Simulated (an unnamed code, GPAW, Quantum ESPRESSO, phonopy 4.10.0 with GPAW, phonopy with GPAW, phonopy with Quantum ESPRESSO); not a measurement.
# Germanium (Fd-3m): converging finite-displacement phonons, part 2 of 2

Wanted: convergence of finite-displacement phonons of Germanium (Fd-3m).

Quantum ESPRESSO 7.5; DFT PBE, plane waves, GBRV ultrasoft pseudopotentials (first level; the others are named where they enter).

So far, highest optical zone-centre mode (no LO-TO term) (cm⁻¹): step 5 (from forces to phonons, Quantum ESPRESSO PBE (own cell)) 273; step 7 (force constants by phonopy, basis dzp, PBE, phonopy 4.10.0 with GPAW) 282.

**10. Force constants by phonopy, basis sz(dzp)**

Level of this step: DFT PBE, scalar-relativistic, numerical atomic orbitals (sz(dzp)), GPAW PAW setups (phonopy 4.10.0 with GPAW).

phonons.py reads:

```python
import numpy as np
import phonopy

ph = phonopy.load('phonopy_disp.yaml', produce_fc=False, is_nac=False)
f = np.load('forces.npy')
ph.forces = f - f.mean(axis=1, keepdims=True)
ph.produce_force_constants()
ph.symmetrize_force_constants()
ph.run_qpoints([[0, 0, 0]])
print('THz', np.round(ph.qpoints.frequencies[0], 3))
ph.set_irreps([0, 0, 0], degeneracy_tolerance=0.05)
ph.show_irreps()
```

Command:

```sh
$ python phonons.py
```

The program printed:

```text
THz [0.    0.    0.    9.164 9.164 9.164]

-------------------------------
  Irreducible representations
-------------------------------
q-point: [0. 0. 0.]
Point group: m-3m
Point group at q-point: m-3m

Original rotation matrices:

     1         2         3         4         5         6
 --------  --------  --------  --------  --------  --------
  1  0  0   1  1  1   0  1  0   0  0 -1   0  0  1  -1  0  0
  0  1  0   0  0 -1   1  0  0   1  1  1  -1 -1 -1   0 -1  0
  0  0  1  -1  0  0  -1 -1 -1   0 -1  0   1  0  0   1  1  1

     7         8         9        10        11        12
 --------  --------  --------  --------  --------  --------
[...]
13        14        15        16        17        18
 --------  --------  --------  --------  --------  --------
[...]
37        38        39        40        41        42
[...]
43        44        45        46        47        48
[...]
Transformation matrix:

-0.500  0.000 -0.500
 0.000  0.500  0.500
 0.500  0.500  0.000

Rotation matrices after transformation matrix:

[...]
C4^2       C2        C3        C2        C3        C4
[...]
C3        C2        C3        C4        C3        C4
[...]
C3        C2        C3        C2        C3        C4
[...]
i        S4        sgh       S4        sgh       sgd
[...]
sgh       sgd       S6        sgd       S6        S4
[...]
S6        sgd       S6        S4        S6        S4
 --------  --------  --------  --------  --------  --------
[...]
S6        sgd       S6        sgd       S6        S4
 --------  --------  --------  --------  --------  --------
[...]
0  0 -1   0  0 -1   0  0  1   0  0  1   0  0  1   0  0  1
  1  0  0   0 -1  0  -1  0  0   0  1  0   1  0  0   0 -1  0

Character table:

  1 (   0.000): T1u
    ( 3,   0.0) ( 1,   0.0) ( 1, 180.0) ( 1,   0.0) ( 1, 180.0) ( 1, 180.0)
    ( 1, 180.0) ( 1, 180.0) ( 0,   0.0) ( 1, 180.0) ( 0,   0.0) ( 1,   0.0)
    ( 0,   0.0) ( 1, 180.0) ( 0,   0.0) ( 1,   0.0) ( 0,   0.0) ( 1,   0.0)
[...]
4 (   9.164): T2g
[...]
( 0,   0.0) ( 1,   0.0) ( 0,   0.0) ( 1, 180.0) ( 0,   0.0) ( 1, 180.0)
    ( 0,   0.0) ( 1,   0.0) ( 0,   0.0) ( 1,   0.0) ( 0,   0.0) ( 1, 180.0)
```

The highest optical mode goes from 273 cm⁻¹ in the first run to 306 cm⁻¹ in the same cell.

**11. Side by side: Quantum ESPRESSO PBE GBRV ultrasoft 45 (own cell) and GPAW PBE sz(dzp)**

Worked out from the results:

```
root-mean-square difference : 33.14 cm⁻¹
largest difference          : 33.14 cm⁻¹
```

Optical modes, paired by symmetry label. Frequencies side by side, by row:

| q (reciprocal lattice) | mode | Quantum ESPRESSO PBE GBRV ultrasoft 45 (own cell) (cm⁻¹) | GPAW PBE sz(dzp) (cm⁻¹) |
| --- | --- | --- | --- |
| 0 0 0 | 4 | 272.6 | 305.7 |
| 0 0 0 | 5 | 272.6 | 305.7 |
| 0 0 0 | 6 | 272.6 | 305.7 |

The largest difference on the solved modes is 33.1 cm⁻¹, 12 % of the first level's highest frequency, on a mode that goes from 273 to 306 cm⁻¹.

**12. Displaced cells, basis szp(dzp)**

Atomic orbitals (szp(dzp)) on a grid make a smaller and less complete basis than plane waves.

This step: DFT PBE, scalar-relativistic, numerical atomic orbitals (szp(dzp)), GPAW PAW setups (GPAW 26.7.0).

forces.py reads:

```python
import os
import numpy as np
from ase.io import read, write
from gpaw import GPAW, FermiDirac
from glob import glob
from ase.parallel import parprint, world

def calculator(label):
    return GPAW(mode='lcao', basis='szp(dzp)', h=0.14, xc='PBE', kpts={'size': (12, 12, 12), 'gamma': True},
                occupations=FermiDirac(0.1), convergence={'density': 1e-7}, maxiter=200, txt=label + '.txt')

forces = []
for name in sorted(glob('POSCAR-*')):
    atoms = read(name, format='vasp')
    atoms.calc = calculator(name.replace('POSCAR', 'disp'))
    forces.append(atoms.get_forces())
    parprint(name, 'energy', round(atoms.get_potential_energy(), 6), 'eV  largest force', round(float(abs(forces[-1]).max()), 5), 'eV/A', flush=True)
if world.rank == 0:
    np.save('forces.npy', np.array(forces))
```

POSCAR reads:

```
Ge
 1.0000000000000000
    -2.8797628000000000    0.0000000000000000    2.8797628000000000
     0.0000000000000000    2.8797628000000008    2.8797628000000000
    -2.8797628000000000    2.8797628000000000    0.0000000000000000
 Ge 
   2
Direct
  0.5000000000000001  0.5000000000000001  0.4999999999999999
  0.2500000000000001  0.2500000000000001  0.2500000000000000
```

displace.py reads:

```python
import phonopy
from phonopy.interface.calculator import read_crystal_structure, write_supercells_with_displacements

cell, info = read_crystal_structure('POSCAR', interface_mode='vasp')
ph = phonopy.Phonopy(cell, supercell_matrix=[1, 1, 1], primitive_matrix='P')
ph.generate_displacements(distance=0.02)
write_supercells_with_displacements('vasp', ph.supercell, ph.supercells_with_displacements)
ph.save('phonopy_disp.yaml')
print(len(ph.supercells_with_displacements), 'displaced supercells of', len(ph.supercell), 'atoms')
```

Command:

```sh
$ python displace.py
$ mpirun -n 4 gpaw python forces.py
```

The program printed:

```text
POSCAR-001 energy -8.462123 eV  largest force 0.16751 eV/A
```

The largest force component is 0.17 eV/Å.

**13. From forces to phonons, basis szp(dzp)**

phonons.py is that of step 10.

Command:

```sh
$ python phonons.py
```

The program printed:

```text
THz [-0.    -0.     0.     8.915  8.915  8.915]

-------------------------------
  Irreducible representations
-------------------------------
q-point: [0. 0. 0.]
Point group: m-3m
Point group at q-point: m-3m

Original rotation matrices:

     1         2         3         4         5         6
 --------  --------  --------  --------  --------  --------
  1  0  0   1  1  1   0  1  0   0  0 -1   0  0  1  -1  0  0
  0  1  0   0  0 -1   1  0  0   1  1  1  -1 -1 -1   0 -1  0
  0  0  1  -1  0  0  -1 -1 -1   0 -1  0   1  0  0   1  1  1

     7         8         9        10        11        12
 --------  --------  --------  --------  --------  --------
[...]
13        14        15        16        17        18
 --------  --------  --------  --------  --------  --------
[...]
37        38        39        40        41        42
[...]
43        44        45        46        47        48
[...]
Transformation matrix:

-0.500  0.000 -0.500
 0.000  0.500  0.500
 0.500  0.500  0.000

[...]
C4^2       C2        C3        C2        C3        C4
[...]
C3        C2        C3        C4        C3        C4
[...]
C3        C2        C3        C2        C3        C4
[...]
i        S4        sgh       S4        sgh       sgd
[...]
sgh       sgd       S6        sgd       S6        S4
[...]
S6        sgd       S6        S4        S6        S4
 --------  --------  --------  --------  --------  --------
[...]
S6        sgd       S6        sgd       S6        S4
 --------  --------  --------  --------  --------  --------
[...]
0  0 -1   0  0 -1   0  0  1   0  0  1   0  0  1   0  0  1
  1  0  0   0 -1  0  -1  0  0   0  1  0   1  0  0   0 -1  0

Character table:

  1 (  -0.000): T1u
    ( 3,   0.0) ( 1,   0.0) ( 1, 180.0) ( 1,   0.0) ( 1, 180.0) ( 1, 180.0)
    ( 1, 180.0) ( 1, 180.0) ( 0,   0.0) ( 1, 180.0) ( 0,   0.0) ( 1,   0.0)
    ( 0,   0.0) ( 1, 180.0) ( 0,   0.0) ( 1,   0.0) ( 0,   0.0) ( 1,   0.0)
[...]
4 (   8.915): T2g
[...]
( 0,   0.0) ( 1,   0.0) ( 0,   0.0) ( 1, 180.0) ( 0,   0.0) ( 1, 180.0)
    ( 0,   0.0) ( 1,   0.0) ( 0,   0.0) ( 1,   0.0) ( 0,   0.0) ( 1, 180.0)
```

The highest optical mode goes from 273 cm⁻¹ in the first run to 297 cm⁻¹ in the same cell.

**14. The two compared: Quantum ESPRESSO PBE GBRV ultrasoft 45 (own cell) and GPAW PBE szp(dzp)**

Worked out from the results:

```yaml
root_mean_square_difference: 24.81 cm⁻¹
largest_difference: 24.81 cm⁻¹
```

Optical modes, paired by symmetry label. Frequencies side by side, by row:

| q (reciprocal lattice) | mode | Quantum ESPRESSO PBE GBRV ultrasoft 45 (own cell) (cm⁻¹) | GPAW PBE szp(dzp) (cm⁻¹) |
| --- | --- | --- | --- |
| 0 0 0 | 4 | 272.6 | 297.4 |
| 0 0 0 | 5 | 272.6 | 297.4 |
| 0 0 0 | 6 | 272.6 | 297.4 |

The largest difference on the solved modes is 24.8 cm⁻¹, 9.1 % of the first level's highest frequency, on a mode that goes from 273 to 297 cm⁻¹.

**15. Displaced cells, basis dz(dzp)**

Atomic orbitals (dz(dzp)) on a grid make a smaller and less complete basis than plane waves.

This step: DFT PBE, scalar-relativistic, numerical atomic orbitals (dz(dzp)), GPAW PAW setups (GPAW 26.7.0).

Changes to forces.py since step 12:

```diff
@@ -8,3 +8,3 @@
 def calculator(label):
-    return GPAW(mode='lcao', basis='szp(dzp)', h=0.14, xc='PBE', kpts={'size': (12, 12, 12), 'gamma': True},
+    return GPAW(mode='lcao', basis='dz(dzp)', h=0.14, xc='PBE', kpts={'size': (12, 12, 12), 'gamma': True},
                 occupations=FermiDirac(0.1), convergence={'density': 1e-7}, maxiter=200, txt=label + '.txt')
```

POSCAR is that of step 12.

displace.py is that of step 12.

Command:

```sh
$ python displace.py
$ mpirun -n 4 gpaw python forces.py
```

The program printed:

```text
POSCAR-001 energy -8.630748 eV  largest force 0.15135 eV/A
```

The largest force component is 0.15 eV/Å.

**16. Force constants by phonopy, basis dz(dzp)**

phonons.py is that of step 13.

Command:

```sh
$ python phonons.py
```

The program printed:

```text
THz [-0.     0.     0.     8.464  8.464  8.464]

-------------------------------
  Irreducible representations
-------------------------------
q-point: [0. 0. 0.]
Point group: m-3m
Point group at q-point: m-3m

Original rotation matrices:

     1         2         3         4         5         6
 --------  --------  --------  --------  --------  --------
  1  0  0   1  1  1   0  1  0   0  0 -1   0  0  1  -1  0  0
  0  1  0   0  0 -1   1  0  0   1  1  1  -1 -1 -1   0 -1  0
  0  0  1  -1  0  0  -1 -1 -1   0 -1  0   1  0  0   1  1  1

     7         8         9        10        11        12
 --------  --------  --------  --------  --------  --------
[...]
13        14        15        16        17        18
 --------  --------  --------  --------  --------  --------
[...]
37        38        39        40        41        42
[...]
43        44        45        46        47        48
[...]
Transformation matrix:

-0.500  0.000 -0.500
 0.000  0.500  0.500
 0.500  0.500  0.000

[...]
C4^2       C2        C3        C2        C3        C4
[...]
C3        C2        C3        C4        C3        C4
[...]
C3        C2        C3        C2        C3        C4
[...]
i        S4        sgh       S4        sgh       sgd
[...]
sgh       sgd       S6        sgd       S6        S4
[...]
S6        sgd       S6        S4        S6        S4
 --------  --------  --------  --------  --------  --------
[...]
S6        sgd       S6        sgd       S6        S4
 --------  --------  --------  --------  --------  --------
[...]
0  0 -1   0  0 -1   0  0  1   0  0  1   0  0  1   0  0  1
  1  0  0   0 -1  0  -1  0  0   0  1  0   1  0  0   0 -1  0

Character table:

  1 (   0.000): T1u
    ( 3,   0.0) ( 1,   0.0) ( 1, 180.0) ( 1,   0.0) ( 1, 180.0) ( 1, 180.0)
    ( 1, 180.0) ( 1, 180.0) ( 0,   0.0) ( 1, 180.0) ( 0,   0.0) ( 1,   0.0)
    ( 0,   0.0) ( 1, 180.0) ( 0,   0.0) ( 1,   0.0) ( 0,   0.0) ( 1,   0.0)
[...]
4 (   8.464): T2g
[...]
( 0,   0.0) ( 1,   0.0) ( 0,   0.0) ( 1, 180.0) ( 0,   0.0) ( 1, 180.0)
    ( 0,   0.0) ( 1,   0.0) ( 0,   0.0) ( 1,   0.0) ( 0,   0.0) ( 1, 180.0)
```

The highest optical mode goes from 273 cm⁻¹ in the first run to 282 cm⁻¹ in the same cell.

**17. Side by side: Quantum ESPRESSO PBE GBRV ultrasoft 45 (own cell) and GPAW PBE dz(dzp)**

Worked out from the results:

```
root-mean-square difference : 9.76 cm⁻¹
largest difference          : 9.76 cm⁻¹
```

Optical modes, paired by symmetry label. Frequencies side by side, by row:

| q (reciprocal lattice) | mode | Quantum ESPRESSO PBE GBRV ultrasoft 45 (own cell) (cm⁻¹) | GPAW PBE dz(dzp) (cm⁻¹) |
| --- | --- | --- | --- |
| 0 0 0 | 4 | 272.6 | 282.3 |
| 0 0 0 | 5 | 272.6 | 282.3 |
| 0 0 0 | 6 | 272.6 | 282.3 |

The largest difference on the solved modes is 9.8 cm⁻¹, 3.6 % of the first level's highest frequency, on a mode that goes from 273 to 282 cm⁻¹.

**18. All levels side by side**

Results are set side by side.

Optical modes at the zone centre, no LO-TO term. Levels:

| level | volume (Å³/atom) | highest (cm⁻¹) | median (cm⁻¹) | lowest optical (cm⁻¹) | imaginary modes |
| --- | --- | --- | --- | --- | --- |
| Quantum ESPRESSO PBE GBRV ultrasoft 45 (own cell) | 23.88 | 272.6 | 272.6 | 272.6 | 0 |
| GPAW PBE dzp | 23.88 | 282.4 | 282.4 | 282.4 | 0 |
| GPAW PBE sz(dzp) | 23.88 | 305.7 | 305.7 | 305.7 | 0 |
| GPAW PBE szp(dzp) | 23.88 | 297.4 | 297.4 | 297.4 | 0 |
| GPAW PBE dz(dzp) | 23.88 | 282.3 | 282.3 | 282.3 | 0 |

The highest mode spans 272.6 to 305.7 cm⁻¹ over the rows.

**19. What came out**

| Item | Value |
| --- | --- |
| space group after relaxation | Fd-3m |
| highest and lowest optical mode, Quantum ESPRESSO PBE GBRV ultrasoft 45 (own cell) | 273 and 273 cm⁻¹ |
| highest and lowest optical mode, GPAW PBE dzp | 282 and 282 cm⁻¹ |
| highest and lowest optical mode, GPAW PBE sz(dzp) | 306 and 306 cm⁻¹ |
| highest and lowest optical mode, GPAW PBE szp(dzp) | 297 and 297 cm⁻¹ |
| highest and lowest optical mode, GPAW PBE dz(dzp) | 282 and 282 cm⁻¹ |
| highest optical zone-centre mode (no LO-TO term) (first level) | 272.6 cm⁻¹ |

In words: Beside GPAW PBE dzp, GPAW PBE dz(dzp) holds all modes within the tolerance of 3 cm⁻¹, while GPAW PBE sz(dzp) moves one by 23.3 cm⁻¹. Against the plane-wave reference GPAW PBE dzp misses by 3.6 % of its highest frequency (root mean square), an offset that the series doesn't resolve (program, basis, potentials). With Quantum ESPRESSO PBE the optical modes of Germanium at the zone centre lie at 273 cm⁻¹, so it is stable at Γ. No row of the table has an imaginary mode at the zone centre; other wavevectors were not solved. All members share one cell. These are harmonic frequencies at zero temperature: anharmonic shifts and linewidths and thermal expansion are left out. In a metal the frequencies hang on the k mesh and the smearing, most of all near Kohn anomalies. The electrons are smeared by 0.1 eV in the forces, which acts like an electron temperature; in a metal or semimetal, modes can move by several per cent with it and with the k mesh.

[Host names and launcher messages were left out of these logs when they were recorded.]

[Logs are printed without paths, hosts, clocks, repeated set-up lines and the standing remarks that a program may print on its own settings, such as how far it seeks lower states.]

[Hosts, paths, dates, database ids (printed as entryN), source tags and the programs' standing remarks are cut or masked in the printed files.]
